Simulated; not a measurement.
**Charge state 0 of Si_O in CaO (Fm-3m)**

Aim: the structure, spin and electronic states of Si_O in CaO (Fm-3m) with charge 0. The model is a cell of 54 host atoms with 1 O taken out and 1 Si put in.

Calculated with an electronic-structure code; plane-wave PAW DFT, r2SCAN and PBEsol; relaxation and single points of a defect supercell.

### 1. The structure

The cell holds 54 atoms: 27 Ca, 26 O and 1 Si. Cell: a = 10.173 Å, b = 10.173 Å, c = 10.173 Å, α = 60.0°, β = 60.0°, γ = 60.0°. It derives from CaO (space group Fm-3m). Nearest the centre at fractional (0.500, 0.500, 0.500): Si28 at 0.00 Å, Ca51 at 2.40 Å, Ca47 at 2.40 Å, Ca35 at 2.40 Å, Ca45 at 2.40 Å, Ca29 at 2.40 Å, Ca33 at 2.40 Å, O22 at 3.39 Å.

Coordinates:

```xyz
54
Lattice="0.0000 7.1931 7.1931 7.1931 0.0000 7.1931 7.1931 7.1931 0.0000" Properties=species:S:1:pos:R:3 pbc="T T T"
Ca    0.0000    0.0000    0.0000
O     2.3977    2.3977    2.3977
Ca    2.3977    2.3977    0.0000
O     4.7954    4.7954    2.3977
Ca    4.7954    4.7954    0.0000
O     7.1931    7.1931    2.3977
Ca    2.3977    0.0000    2.3977
O     4.7954    2.3977    4.7954
Ca    4.7954    2.3977    2.3977
O     7.1931    4.7954    4.7954
Ca    7.1931    4.7954    2.3977
O     9.5908    7.1931    4.7954
Ca    4.7954    0.0000    4.7954
O     7.1931    2.3977    7.1931
Ca    7.1931    2.3977    4.7954
O     9.5908    4.7954    7.1931
Ca    9.5908    4.7954    4.7954
O    11.9885    7.1931    7.1931
Ca    0.0000    2.3977    2.3977
O     2.3977    4.7954    4.7954
Ca    2.3977    4.7954    2.3977
O     4.7954    7.1931    4.7954
Ca    4.7954    7.1931    2.3977
O     7.1931    9.5908    4.7954
Ca    2.3977    2.3977    4.7954
O     4.7954    4.7954    7.1931
Ca    4.7954    4.7954    4.7954
Si    7.1931    7.1931    7.1931
Ca    7.1931    7.1931    4.7954
O     9.5908    9.5908    7.1931
Ca    4.7954    2.3977    7.1931
O     7.1931    4.7954    9.5908
Ca    7.1931    4.7954    7.1931
O     9.5908    7.1931    9.5908
Ca    9.5908    7.1931    7.1931
O    11.9885    9.5908    9.5908
Ca    0.0000    4.7954    4.7954
O     2.3977    7.1931    7.1931
Ca    2.3977    7.1931    4.7954
O     4.7954    9.5908    7.1931
Ca    4.7954    9.5908    4.7954
O     7.1931   11.9885    7.1931
Ca    2.3977    4.7954    7.1931
O     4.7954    7.1931    9.5908
Ca    4.7954    7.1931    7.1931
O     7.1931    9.5908    9.5908
Ca    7.1931    9.5908    7.1931
O     9.5908   11.9885    9.5908
Ca    4.7954    4.7954    9.5908
O     7.1931    7.1931   11.9885
Ca    7.1931    7.1931    9.5908
O     9.5908    9.5908   11.9885
Ca    9.5908    9.5908    9.5908
O    11.9885   11.9885   11.9885
```

Known beforehand: the electronic dielectric constant, 3.85, and the static one, 16.67, computed on the host (DFPT, PBEsol, on the r2SCAN cell), and a cell off the functional's own equilibrium shifts the ionic part.

The cell's shortest repeat is 10.2 Å.

The total moment is held at 2 μB.

### 2. Geometry, r2SCAN

Random displacements of about 0.05 Å break the site symmetry at the start, so that the relaxation can reach a distorted minimum if there is one. Forces are taken at one point at (¼, ¼, ¼). The moment is locked at 2 μB to get this spin state; other moments, where tried, are runs of their own.

File q0_M2.relax/input.yaml:

```yaml
crystal:
  lattice:
    - [0.0, 2.39769239, 2.39769239]
    - [2.39769239, 0.0, 2.39769239]
    - [2.39769239, 2.39769239, 0.0]
  atoms:
    - { symbol: Ca, position: [0.0, 0.0, 0.0] }
    - { symbol: O, position: [0.5, 0.5, 0.5] }
  supercell: [3, 3, 3]
  defects: [{ substitution: { at: 27, symbol: Si } }]
basis:
  ecutwfc: 500
  xc_grid: 2
hamiltonian:
  xc: r2scan
  pseudopotentials: { kind: paw, paw: { folder: soft_1 } }
kpoints:
  mp_grid: { grid: [1, 1, 1], shift: [0.25, 0.25, 0.25] }
magnetization:
  spin_polarized: true
  initial_magnetization: 2
  spin_locking: { lock_magnetization: hard }
scf:
  occupations: { method: fixed }
  max_iter: 80
output:
  forces: true
  charged_corrections: { epsilon: 3.85, static_epsilon: 16.67 }
relax:
  f_tol: 0.02
  max_steps: 80
  random_displacement: { amplitude: 0.05, seed: 2116 }
checkpoint:
  write: "../q0_M2.relax.run"
  compress: false
  write_wavefunctions: true
  write_every: 100000
```

Run with:

```sh
dft run input.yaml --threads 4 --pin off --max-ram 15073MiB --backend cpu --events-out ev --progress --plain --runs-dir out
```

Numbers of over 12 decimals in the logs are rounded to 6 here.

Output:

```text
[... repeated set-up lines and file paths are left out, and long positions are rounded to six places ...]
Warning: This run holds its total moment fixed (magnetization.spin_locking.lock_magnetization: hard) and mixes its density by anderson or broyden (scf.mixing.algorithm, typed or taken by auto). [...]
Engine: dft, aarch64-unknown-linux-gnu
Pseudopotentials: kind: paw
Pseudopotential: Ca, paw, valence charge 10, recommended cutoff 500 eV (meta_gga), soft_1/Ca.paw
Pseudopotential: O, paw, valence charge 6, recommended cutoff 500 eV (meta_gga), soft_1/O.paw
Pseudopotential: Si, paw, valence charge 4, recommended cutoff 500 eV (meta_gga), soft_1/Si.paw
Functional definition: r2SCAN
  parameter k0 = 0.174
  parameter k1 = 0.065
  parameter a1 = 4.9479
  exchange = r2scan_x(k0 = k0, k1 = k1, a1 = a1)
  correlation = r2scan_c
Crystal: 54 atoms, lattice volume = 744.345 Å³
Basis set: ecut = 500 eV, 18883 PW (Γ), exchange–correlation on 150×150×150 points (8 copies of the dense FFT grid, shifted against one another)
Bands: 270, of which v1, the nominal top of the filled ones, is band 215 counted from 1 (214 counted from 0)
Symmetry: 1 space group operations
k-points: 1
Non-local potential: Ca, projectors of the file, l = 0: 3, l = 1: 2, l = 2: 2
Non-local potential: O, projectors of the file, l = 0: 2, l = 1: 2, l = 2: 1
Non-local potential: Si, projectors of the file, l = 0: 2, l = 1: 2, l = 2: 1
PAW form: soft (Blöchl's): semilocal exchange-correlation on the pseudo side does not see the compensation charge
PAW frozen core: Ca, regenerated for the run's functional (the file was generated under x = pbe(κ = 0.804, μ = 0.219515), c = pbe(β = 0.066725))
PAW frozen core: O, regenerated for the run's functional (the file was generated under x = pbe(κ = 0.804, μ = 0.219515), c = pbe(β = 0.066725))
PAW frozen core: Si, regenerated for the run's functional (the file was generated under x = pbe(κ = 0.804, μ = 0.219515), c = pbe(β = 0.066725))
PAW one-centre angular grid: Ca, 302 points (default); XC on 160 Gauss nodes
PAW one-centre angular grid: O, 302 points (default); XC on 160 Gauss nodes
PAW one-centre angular grid: Si, 302 points (default); XC on 160 Gauss nodes
Initial density: superposition of atomic densities (chi_scale 0.1, normalization cell, long waves kept (reshape's long-wave potential 0.30 eV rms))
Starting moments: Σ|m| = 2 μB on 54 of 54 sites
Initial wavefunctions: pseudopotential atomic-orbital guess
Functional: x = r2scan, c = r2scan; τ floored in thin density (d = 2e-4 eV/Å³)
SCF iter   1: F=—  HF=-64710.094713 eV  |F-HF|=—  |Δ(HF+E_count)|=         —  Δρ=5.29e-2 (↑4.79e-2 ↓5.29e-2)  dr2=1.03e2  dr2_τ=4.15e-1  dr2_m=9.19e-2  M=2.000 μB ∫|m|=2.067 μB  β_m=1.20  ethr=3.10e-3  ⟨swp⟩=8.0  Hψ=2332  notcnv=0  defer=102
preconditioner: auto → Resta (q_TF=auto, 2.490 Å⁻¹)  ε∞=3.1  [insulator: Δε(μ)=0.158 eV  Ē_g=18.047 eV  n_scr=180 (ndim 8)  ℏωp=26.4 eV  f_vac=0.000  ε∞_Penn≈3.1]
spin=Collinear: Resta preconditioning applied to the charge; magnetization (m = ρ↑ − ρ↓) channel mixes plain (no charge-response kernel on spin).
SCF iter   2: F=—  HF=-64696.450523 eV  |F-HF|=—  |Δ(HF+E_count)|=    1.36e1  Δρ=1.99e-2 (↑1.99e-2 ↓1.91e-2)  dr2=1.19e1  dr2_τ=3.35e-1  dr2_m=3.13e-1  M=2.000 μB ∫|m|=2.369 μB  β_m=1.20  ethr=3.10e-3  ⟨swp⟩=4.0  Hψ=1022  notcnv=0  defer=107  κ⁻¹=1.0e0(r=1)
SCF iter   3: F=—  HF=-64697.160495 eV  |F-HF|=—  |Δ(HF+E_count)|=   7.10e-1  Δρ=1.29e-2 (↑1.25e-2 ↓1.29e-2)  dr2=5.38e0  dr2_τ=5.25e-2  dr2_m=1.47e-2  M=2.000 μB ∫|m|=2.278 μB  β_m=1.20  ethr=2.76e-3  ⟨swp⟩=3.0  Hψ=757  notcnv=0  defer=104  κ⁻¹=2.6e-2(r=2)
SCF iter   4: F=—  HF=-64698.240163 eV  |F-HF|=—  |Δ(HF+E_count)|=    1.08e0  Δρ=6.82e-3 (↑6.82e-3 ↓6.62e-3)  dr2=1.29e0  dr2_τ=1.70e-2  dr2_m=1.57e-2  M=2.000 μB ∫|m|=2.171 μB  β_m=1.20  ethr=1.25e-3  ⟨swp⟩=3.5  Hψ=950  notcnv=0  defer=103  κ⁻¹=1.0e-2(r=3)
SCF iter   5: F=—  HF=-64698.650310 eV  |F-HF|=—  |Δ(HF+E_count)|=   4.10e-1  Δρ=3.20e-3 (↑3.20e-3 ↓3.15e-3)  dr2=1.68e-1  dr2_τ=4.36e-3  dr2_m=1.13e-3  M=2.000 μB ∫|m|=2.129 μB  β_m=1.20  ethr=3.00e-4  ⟨swp⟩=2.0  Hψ=923  notcnv=0  defer=105  κ⁻¹=1.1e-3(r=4)
SCF iter   6: F=—  HF=-64698.693814 eV  |F-HF|=—  |Δ(HF+E_count)|=   4.35e-2  Δρ=1.71e-3 (↑1.66e-3 ↓1.71e-3)  dr2=4.80e-2  dr2_τ=1.20e-3  dr2_m=4.21e-4  M=2.000 μB ∫|m|=2.121 μB  β_m=1.20  ethr=3.90e-5  ⟨swp⟩=2.5  Hψ=678  notcnv=0  defer=106  κ⁻¹=3.6e-4(r=5)
SCF iter   7: F=—  HF=-64698.708891 eV  |F-HF|=—  |Δ(HF+E_count)|=   1.51e-2  Δρ=3.78e-4 (↑3.77e-4 ↓3.78e-4)  dr2=2.50e-3  dr2_τ=8.88e-5  dr2_m=1.02e-4  M=2.000 μB ∫|m|=2.115 μB  β_m=1.20  ethr=1.12e-5  ⟨swp⟩=2.5  Hψ=637  notcnv=0  defer=106  κ⁻¹=5.1e-5(r=6)
SCF iter   8: F=—  HF=-64698.712582 eV  |F-HF|=—  |Δ(HF+E_count)|=   3.69e-3  Δρ=2.11e-4 (↑2.11e-4 ↓2.11e-4)  dr2=5.03e-4  dr2_τ=3.18e-5  dr2_m=3.27e-6  M=2.000 μB ∫|m|=2.114 μB  β_m=1.20  ethr=5.82e-7  ⟨swp⟩=3.5  Hψ=901  notcnv=0  defer=106  κ⁻¹=5.8e-6(r=7)
SCF iter   9: F=—  HF=-64698.713200 eV  |F-HF|=—  |Δ(HF+E_count)|=   6.18e-4  Δρ=1.31e-4 (↑1.31e-4 ↓1.31e-4)  dr2=1.81e-4  dr2_τ=1.21e-5  dr2_m=1.64e-6  M=2.000 μB ∫|m|=2.114 μB  β_m=1.20  ethr=1.17e-7  ⟨swp⟩=2.0  Hψ=603  notcnv=0  defer=106  κ⁻¹=7.8e-7(r=8)
SCF iter  10: F=—  HF=-64698.713491 eV  |F-HF|=—  |Δ(HF+E_count)|=   2.91e-4  Δρ=5.86e-5 (↑4.28e-5 ↓5.86e-5)  dr2=5.50e-5  dr2_τ=8.61e-7  dr2_m=1.14e-6  M=2.000 μB ∫|m|=2.113 μB  β_m=1.20  ethr=4.22e-8  ⟨swp⟩=3.0  Hψ=1034  notcnv=0  defer=106  κ⁻¹=1.7e-6(r=8)
SCF iter  11: F=—  HF=-64698.713511 eV  |F-HF|=—  |Δ(HF+E_count)|=   2.06e-5  Δρ=5.07e-5 (↑3.36e-5 ↓5.07e-5)  dr2=4.85e-5  dr2_τ=3.83e-7  dr2_m=8.21e-7  M=2.000 μB ∫|m|=2.113 μB  β_m=1.20  ethr=1.28e-8  ⟨swp⟩=3.0  Hψ=689  notcnv=0  defer=106  κ⁻¹=4.4e-7(r=8)
SCF iter  12: F=—  HF=-64698.713532 eV  |F-HF|=—  |Δ(HF+E_count)|=   2.09e-5  Δρ=3.93e-5 (↑2.52e-5 ↓3.93e-5)  dr2=3.29e-5  dr2_τ=2.17e-7  dr2_m=5.35e-7  M=2.000 μB ∫|m|=2.113 μB  β_m=1.20  ethr=1.13e-8  ⟨swp⟩=3.0  Hψ=1003  notcnv=0  defer=106  κ⁻¹=4.0e-7(r=8)
SCF iter  13: F=—  HF=-64698.713546 eV  |F-HF|=—  |Δ(HF+E_count)|=   1.37e-5  Δρ=2.66e-5 (↑1.91e-5 ↓2.66e-5)  dr2=1.77e-5  dr2_τ=1.26e-7  dr2_m=1.97e-7  M=2.000 μB ∫|m|=2.113 μB  β_m=1.20  ethr=7.65e-9  ⟨swp⟩=3.5  Hψ=1011  notcnv=0  defer=106  κ⁻¹=4.2e-6(r=8)
SCF iter  14: F=-64698.713551 eV  HF=-64698.713552 eV  |F-HF|=3.83e-7  |Δ(HF+E_count)|=   5.73e-6  Δρ=1.28e-5 (↑1.09e-5 ↓1.28e-5)  dr2=4.79e-6  dr2_τ=4.01e-8  dr2_m=3.96e-8  M=2.000 μB ∫|m|=2.112 μB  ethr=2.33e-9  ⟨swp⟩=5.0  Hψ=1888  notcnv=0
SCF 1 converged in 14 iterations: F = -64698.713551 eV  dr2 = 4.79e-6
[...]
SCF iter   2: F=—  HF=-64701.992199 eV  |F-HF|=—  |Δ(HF+E_count)|=   6.58e-3  Δρ=2.72e-4 (↑2.49e-4 ↓2.72e-4)  dr2=1.74e-3  dr2_τ=3.12e-5  dr2_m=8.69e-6  M=2.000 μB ∫|m|=2.158 μB  β_m=1.20  ethr=1.04e-6  ⟨swp⟩=2.0  Hψ=978  notcnv=0  defer=106  κ⁻¹=1.0e0(r=1)
SCF iter   3: F=—  HF=-64701.991989 eV  |F-HF|=—  |Δ(HF+E_count)|=   2.10e-4  Δρ=1.74e-4 (↑1.48e-4 ↓1.74e-4)  dr2=7.09e-4  dr2_τ=9.04e-6  dr2_m=4.53e-6  M=2.000 μB ∫|m|=2.158 μB  β_m=1.20  ethr=4.06e-7  ⟨swp⟩=2.0  Hψ=770  notcnv=0  defer=105  κ⁻¹=2.7e-2(r=2)
SCF iter   4: F=—  HF=-64701.992042 eV  |F-HF|=—  |Δ(HF+E_count)|=   5.22e-5  Δρ=9.72e-5 (↑7.58e-5 ↓9.72e-5)  dr2=2.58e-4  dr2_τ=1.51e-6  dr2_m=1.21e-6  M=2.000 μB ∫|m|=2.158 μB  β_m=1.20  ethr=1.65e-7  ⟨swp⟩=3.0  Hψ=901  notcnv=0  defer=97  κ⁻¹=1.4e-3(r=3)
SCF iter   5: F=—  HF=-64701.992064 eV  |F-HF|=—  |Δ(HF+E_count)|=   2.28e-5  Δρ=4.96e-5 (↑4.36e-5 ↓4.96e-5)  dr2=8.20e-5  dr2_τ=3.23e-7  dr2_m=1.14e-7  M=2.000 μB ∫|m|=2.158 μB  β_m=1.20  ethr=5.99e-8  ⟨swp⟩=3.0  Hψ=884  notcnv=0  defer=96  κ⁻¹=4.9e-4(r=4)
SCF iter   6: F=—  HF=-64701.993512 eV  |F-HF|=—  |Δ(HF+E_count)|=   1.45e-3  Δρ=2.01e-5 (↑2.01e-5 ↓1.93e-5)  dr2=5.26e-6  dr2_τ=1.91e-7  dr2_m=7.31e-8  M=2.000 μB ∫|m|=2.158 μB  β_m=1.20  ethr=1.91e-8  ⟨swp⟩=3.0  Hψ=989  notcnv=0  defer=96  κ⁻¹=7.7e-5(r=5)
SCF iter   7: F=—  HF=-64701.993513 eV  |F-HF|=—  |Δ(HF+E_count)|=   8.22e-7  Δρ=9.85e-6 (↑9.85e-6 ↓9.71e-6)  dr2=1.22e-6  dr2_τ=4.36e-8  dr2_m=4.12e-8  M=2.000 μB ∫|m|=2.158 μB  β_m=1.20  ethr=1.22e-9  ⟨swp⟩=2.5  Hψ=735  notcnv=0  defer=96  κ⁻¹=4.9e-5(r=6)
SCF iter   8: F=—  HF=-64701.993514 eV  |F-HF|=—  |Δ(HF+E_count)|=   9.96e-7  Δρ=3.33e-6 (↑2.54e-6 ↓3.33e-6)  dr2=1.93e-7  dr2_τ=2.12e-9  dr2_m=5.62e-9  M=2.000 μB ∫|m|=2.158 μB  β_m=1.20  ethr=2.83e-10  ⟨swp⟩=3.0  Hψ=997  notcnv=0  defer=96  κ⁻¹=7.9e-6(r=7)
SCF iter   9: F=—  HF=-64701.993514 eV  |F-HF|=—  |Δ(HF+E_count)|=   1.46e-7  Δρ=2.10e-6 (↑1.75e-6 ↓2.10e-6)  dr2=8.11e-8  dr2_τ=6.89e-10  dr2_m=1.20e-9  M=2.000 μB ∫|m|=2.158 μB  β_m=1.20  ethr=2.33e-11  ⟨swp⟩=4.0  Hψ=1535  notcnv=0  κ⁻¹=1.1e-6(r=8)
SCF iter  10: F=-64701.993514 eV  HF=-64701.993514 eV  |F-HF|=1.85e-9  |Δ(HF+E_count)|=   5.98e-8  Δρ=7.32e-7 (↑6.30e-7 ↓7.32e-7)  dr2=1.19e-8  dr2_τ=1.04e-10  dr2_m=1.75e-10  M=2.000 μB ∫|m|=2.158 μB  ethr=1.89e-11  ⟨swp⟩=4.0  Hψ=1523  notcnv=0
SCF 10 converged in 10 iterations: F = -64701.993514 eV  dr2 = 1.19e-8
relax step  10: F+E_penalty+E_count = -64701.99351408 eV  Δ(F+E_penalty+E_count) = -6.367e-4 eV  max|allowed force component| = 5.298e-3 eV/Å  Δτ_max = 0.0046 Å  (10 SCF iters, accepted)
NSCF: frozen V_eff on 1 k-points
the band table was solved once a step of the walk had ended and its energy, with any forces and stress, was formed, with the checks that follow a solve (2478 applications of the Hamiltonian). They found nothing against the state; [...]
iter 1 solved again at ethr=2.78e-12 eV; its pass at ethr=3.10e-3 eV (dr2=1.19e-8 eV) is discarded
SCF iter   1: F=—  HF=-64701.993514 eV  |F-HF|=—  |Δ(HF+E_count)|=         —  Δρ=7.32e-7 (↑6.31e-7 ↓7.32e-7)  dr2=1.19e-8  dr2_τ=1.04e-10  dr2_m=1.75e-10  M=2.000 μB ∫|m|=2.158 μB  β_m=1.20  ethr=2.78e-12  ⟨swp⟩=3.0  Hψ=1928  notcnv=0
SCF iter   2: F=-64701.993514 eV  HF=-64701.993514 eV  |F-HF|=1.27e-9  |Δ(HF+E_count)|=   2.23e-9  Δρ=6.17e-7 (↑4.88e-7 ↓6.17e-7)  dr2=8.10e-9  dr2_τ=4.94e-11  dr2_m=7.76e-11  M=2.000 μB ∫|m|=2.158 μB  ethr=2.77e-12  ⟨swp⟩=3.0  Hψ=1101  notcnv=0
SCF 11 converged in 2 iterations: F = -64701.993514 eV  dr2 = 8.10e-9
NSCF: frozen V_eff on 1 k-points
the band table was solved once a step of the walk had ended and its energy, with any forces and stress, was formed, with the checks that follow a solve (1747 applications of the Hamiltonian). They found nothing against the state; [...]
SCF converged after 2 iterations
Stability not checked: this state was not tested for a lower state beside it, because the mixer in use, unlike msr1, does not test its closes by its own steps (another_mixer; see scf.mixing.algorithm and scf.lower_state_search)
Magnetization: 2.0000 μB (216.0000 up, 214.0000 down)
Absolute magnetization: 2.1649 μB (∫|ρ↑−ρ↓|, with the PAW one-centre terms)
Spin contamination: 0.0143 ħ² per cell (⟨S²⟩ above its minimum at these occupations)
Per-site moments (μB) at R_I (Å): [(0.00141171, 0.967347), (-0.000187567, 0.986784), (0.000206993, 0.977653), [... 51 left out ...]
Free energy (F): -64701.993514 eV
Harris-Foulkes:  -64701.993514 eV  (|F-HF|=1.27e-9)
Internal energy: -64701.993514 eV  (E = F + TS)
E sigma→0 (E₀):  -64701.993514 eV
Fermi energy:    9.903537 (↑ 9.639355, ↓ 9.903537) eV
--- Per-component energies (eV) ---
  E_band       = -2964.787021
  E_kinetic    = 11417.028801
  E_local      = -24056.900641  (includes V_loc(G=0)·N_el)
  E_nonlocal   = 3792.022216
  E_hartree    = 8059.618246
  E_xc         = -5392.194869
  E_vxc        = -7651.584246  (∫ρ·V_xc dr)
  E_paw        = -28322.910252  (= ΣΔE_a)
  E_vpaw       = -3051.979871  (= ΣTr[D̂ρ^β])
  E_aug_tail   = 0.007010  (compensation charges beyond the density's cutoff)
  E_vtau       = 467.383123  (kinetic-family band-sum trace: ∫τ·v_τ [+ j·A + Jᵃ·Aᵃ] dr)
  E_ewald      = -30191.799154
  E_core_change = -6.864872  (= ΣΔE_core)
  E_smearing   = -0.000000  (= −TS)
  E_closure    = -0.000000  (closes the sum)
  Σ components = -64701.993514   (vs F -64701.993514, Δ=0.00e0)
--- Forces (eV/Å), atoms counted from 1 ---
  atom   1  Ca    -0.00085694    -0.00066467    -0.00170055
  atom   2  O     -0.00019452     0.00058602    -0.00021187
  [... 9 atoms left out ...]
  atom  12  O     -0.00077934     0.00119756     0.00036726
  [... 15 atoms left out ...]
  atom  28  Si     0.00089350     0.00135849     0.00018952
  atom  29  Ca     0.00023189     0.00234871     0.00064948
  atom  30  O      0.00105051     0.00083182    -0.00078328
  [... 1 atom left out ...]
  atom  32  O     -0.00016471     0.00221980     0.00016191
  atom  33  Ca    -0.00015081    -0.00277796    -0.00115854
  [... 1 atom left out ...]
  atom  35  Ca    -0.00576544     0.00047954    -0.00121748
  [... 9 atoms left out ...]
  atom  45  Ca     0.00445604     0.00067831    -0.00071233
  [... 1 atom left out ...]
  atom  47  Ca     0.00054438     0.00429914    -0.00167216
  [... 3 atoms left out ...]
  atom  51  Ca    -0.00003901    -0.00097654    -0.00415219
  [... 3 atoms left out ...]
  max |Σ_I F_I| component: 5.87e-2 eV/Å
--- Band table (eV) ---
  k-point 0 ↑: bands = ["-31.4484", "-31.4107", "-31.3968", "-31.3967", [... 262 left out ...] "15.9018", "15.9350", "15.9353", "15.9543"]
  k-point 0 ↓: bands = ["-31.4457", "-31.4085", "-31.3962", "-31.3961", [... 262 left out ...] "15.9389", "15.9680", "15.9680", "16.0301"]
--- Relaxed structure (10 steps of the walk, 7 accepted, 0 SCFs on fresh bases) ---
  F+E_penalty+E_count = -64701.99351408 eV   max|allowed force component| = 5.298e-3 eV/Å
  atoms:
    - { symbol: Ca, position: [-0.000140, -0.000721, 0.000396] }
    - { symbol: O, position: [0.166213, 0.165551, 0.166830] }
    [... 9 atoms left out ...]
    - { symbol: O, position: [0.163472, 0.499215, 0.836800] }
    [... 15 atoms left out ...]
    - { symbol: Si, position: [0.499848, 0.499290, 0.500391] }
    - { symbol: Ca, position: [0.317917, 0.317304, 0.679905] }
    - { symbol: O, position: [0.499559, 0.498970, 0.841042] }
    [... 1 atom left out ...]
    - { symbol: O, position: [0.499824, 0.835567, 0.164073] }
    - { symbol: Ca, position: [0.317930, 0.678753, 0.318465] }
    [... 1 atom left out ...]
    - { symbol: Ca, position: [0.320320, 0.681240, 0.682399] }
    [... 9 atoms left out ...]
    - { symbol: Ca, position: [0.679379, 0.317261, 0.318468] }
    [... 1 atom left out ...]
    - { symbol: Ca, position: [0.681788, 0.319742, 0.682334] }
    [... 3 atoms left out ...]
    - { symbol: Ca, position: [0.681843, 0.681206, 0.320905] }
    [... 3 atoms left out ...]
```

Wall time 6.3 min (4 threads of Arm Neoverse V2, shared host); peak memory 3.2 GiB.

The steps of the relaxation:

| step | energy less that of the first step (eV) | largest force component (eV/Å) |
| --- | --- | --- |
| 1 | 0.0000 | 4.9531 |
| 2 | -2.8135 | 0.7613 |
| 3 | -3.1465 | 0.4388 |
| 4 | -2.5137 | 1.1777 |
| 5 | -3.2677 | 0.0925 |
| 6 | -3.2404 | 0.1927 |
| 7 | -3.2780 | 0.0291 |
| 8 | -3.2793 | 0.0312 |
| 9 | -3.2750 | 0.0918 |
| 10 | -3.2800 | 0.0053 |

Relaxation steps 4, 6, 9 were tried and not accepted.

The atoms that moved most (Å, from the sites as typed, ahead of the random displacement, the mean shift of all atoms taken out):

| atom | dx | dy | dz | length |
| --- | --- | --- | --- | --- |
| Ca35 | 0.220 | 0.018 | 0.018 | 0.222 |
| Ca51 | 0.018 | 0.018 | 0.220 | 0.222 |
| Ca45 | -0.220 | -0.018 | -0.018 | 0.221 |
| Ca33 | -0.018 | -0.220 | -0.017 | 0.221 |
| Ca29 | -0.018 | -0.018 | -0.220 | 0.221 |
| Ca47 | 0.017 | 0.219 | 0.018 | 0.221 |
| O34 | 0.051 | -0.004 | 0.051 | 0.072 |
| O26 | -0.050 | -0.051 | 0.003 | 0.071 |

The largest force component ends at 0.0053 eV/Å, within the tolerance of 0.02 eV/Å. The energy fell by 3.28 eV, counted from the randomly displaced start.

Neighbours of Si28 at the end:

| atom | distance (Å) |
| --- | --- |
| Ca33 | 2.617 |
| Ca47 | 2.618 |
| Ca51 | 2.618 |
| Ca29 | 2.618 |
| Ca45 | 2.618 |
| Ca35 | 2.618 |
| O32 | 3.421 |
| O16 | 3.421 |
| O44 | 3.422 |
| O40 | 3.422 |
| O12 | 3.422 |
| O24 | 3.422 |
| O46 | 3.462 |
| O10 | 3.462 |
| O26 | 3.462 |
| O30 | 3.462 |

[end of part 1 of 2]

[Logs are printed without paths, hosts, clocks, repeated set-up lines and the standing remarks that a program may print on its own settings, such as how far it seeks lower states.]

[Hosts, paths, dates, database ids (printed as entryN), source tags and the programs' standing remarks are cut or masked in the printed files.]

[A defect's name tells the site on which it was built; relaxed atoms can leave that site.]

[For some hosts the program warned that the k-mesh of the response run may be too coarse for force constants and the static dielectric constant; such warnings are not shown here.]
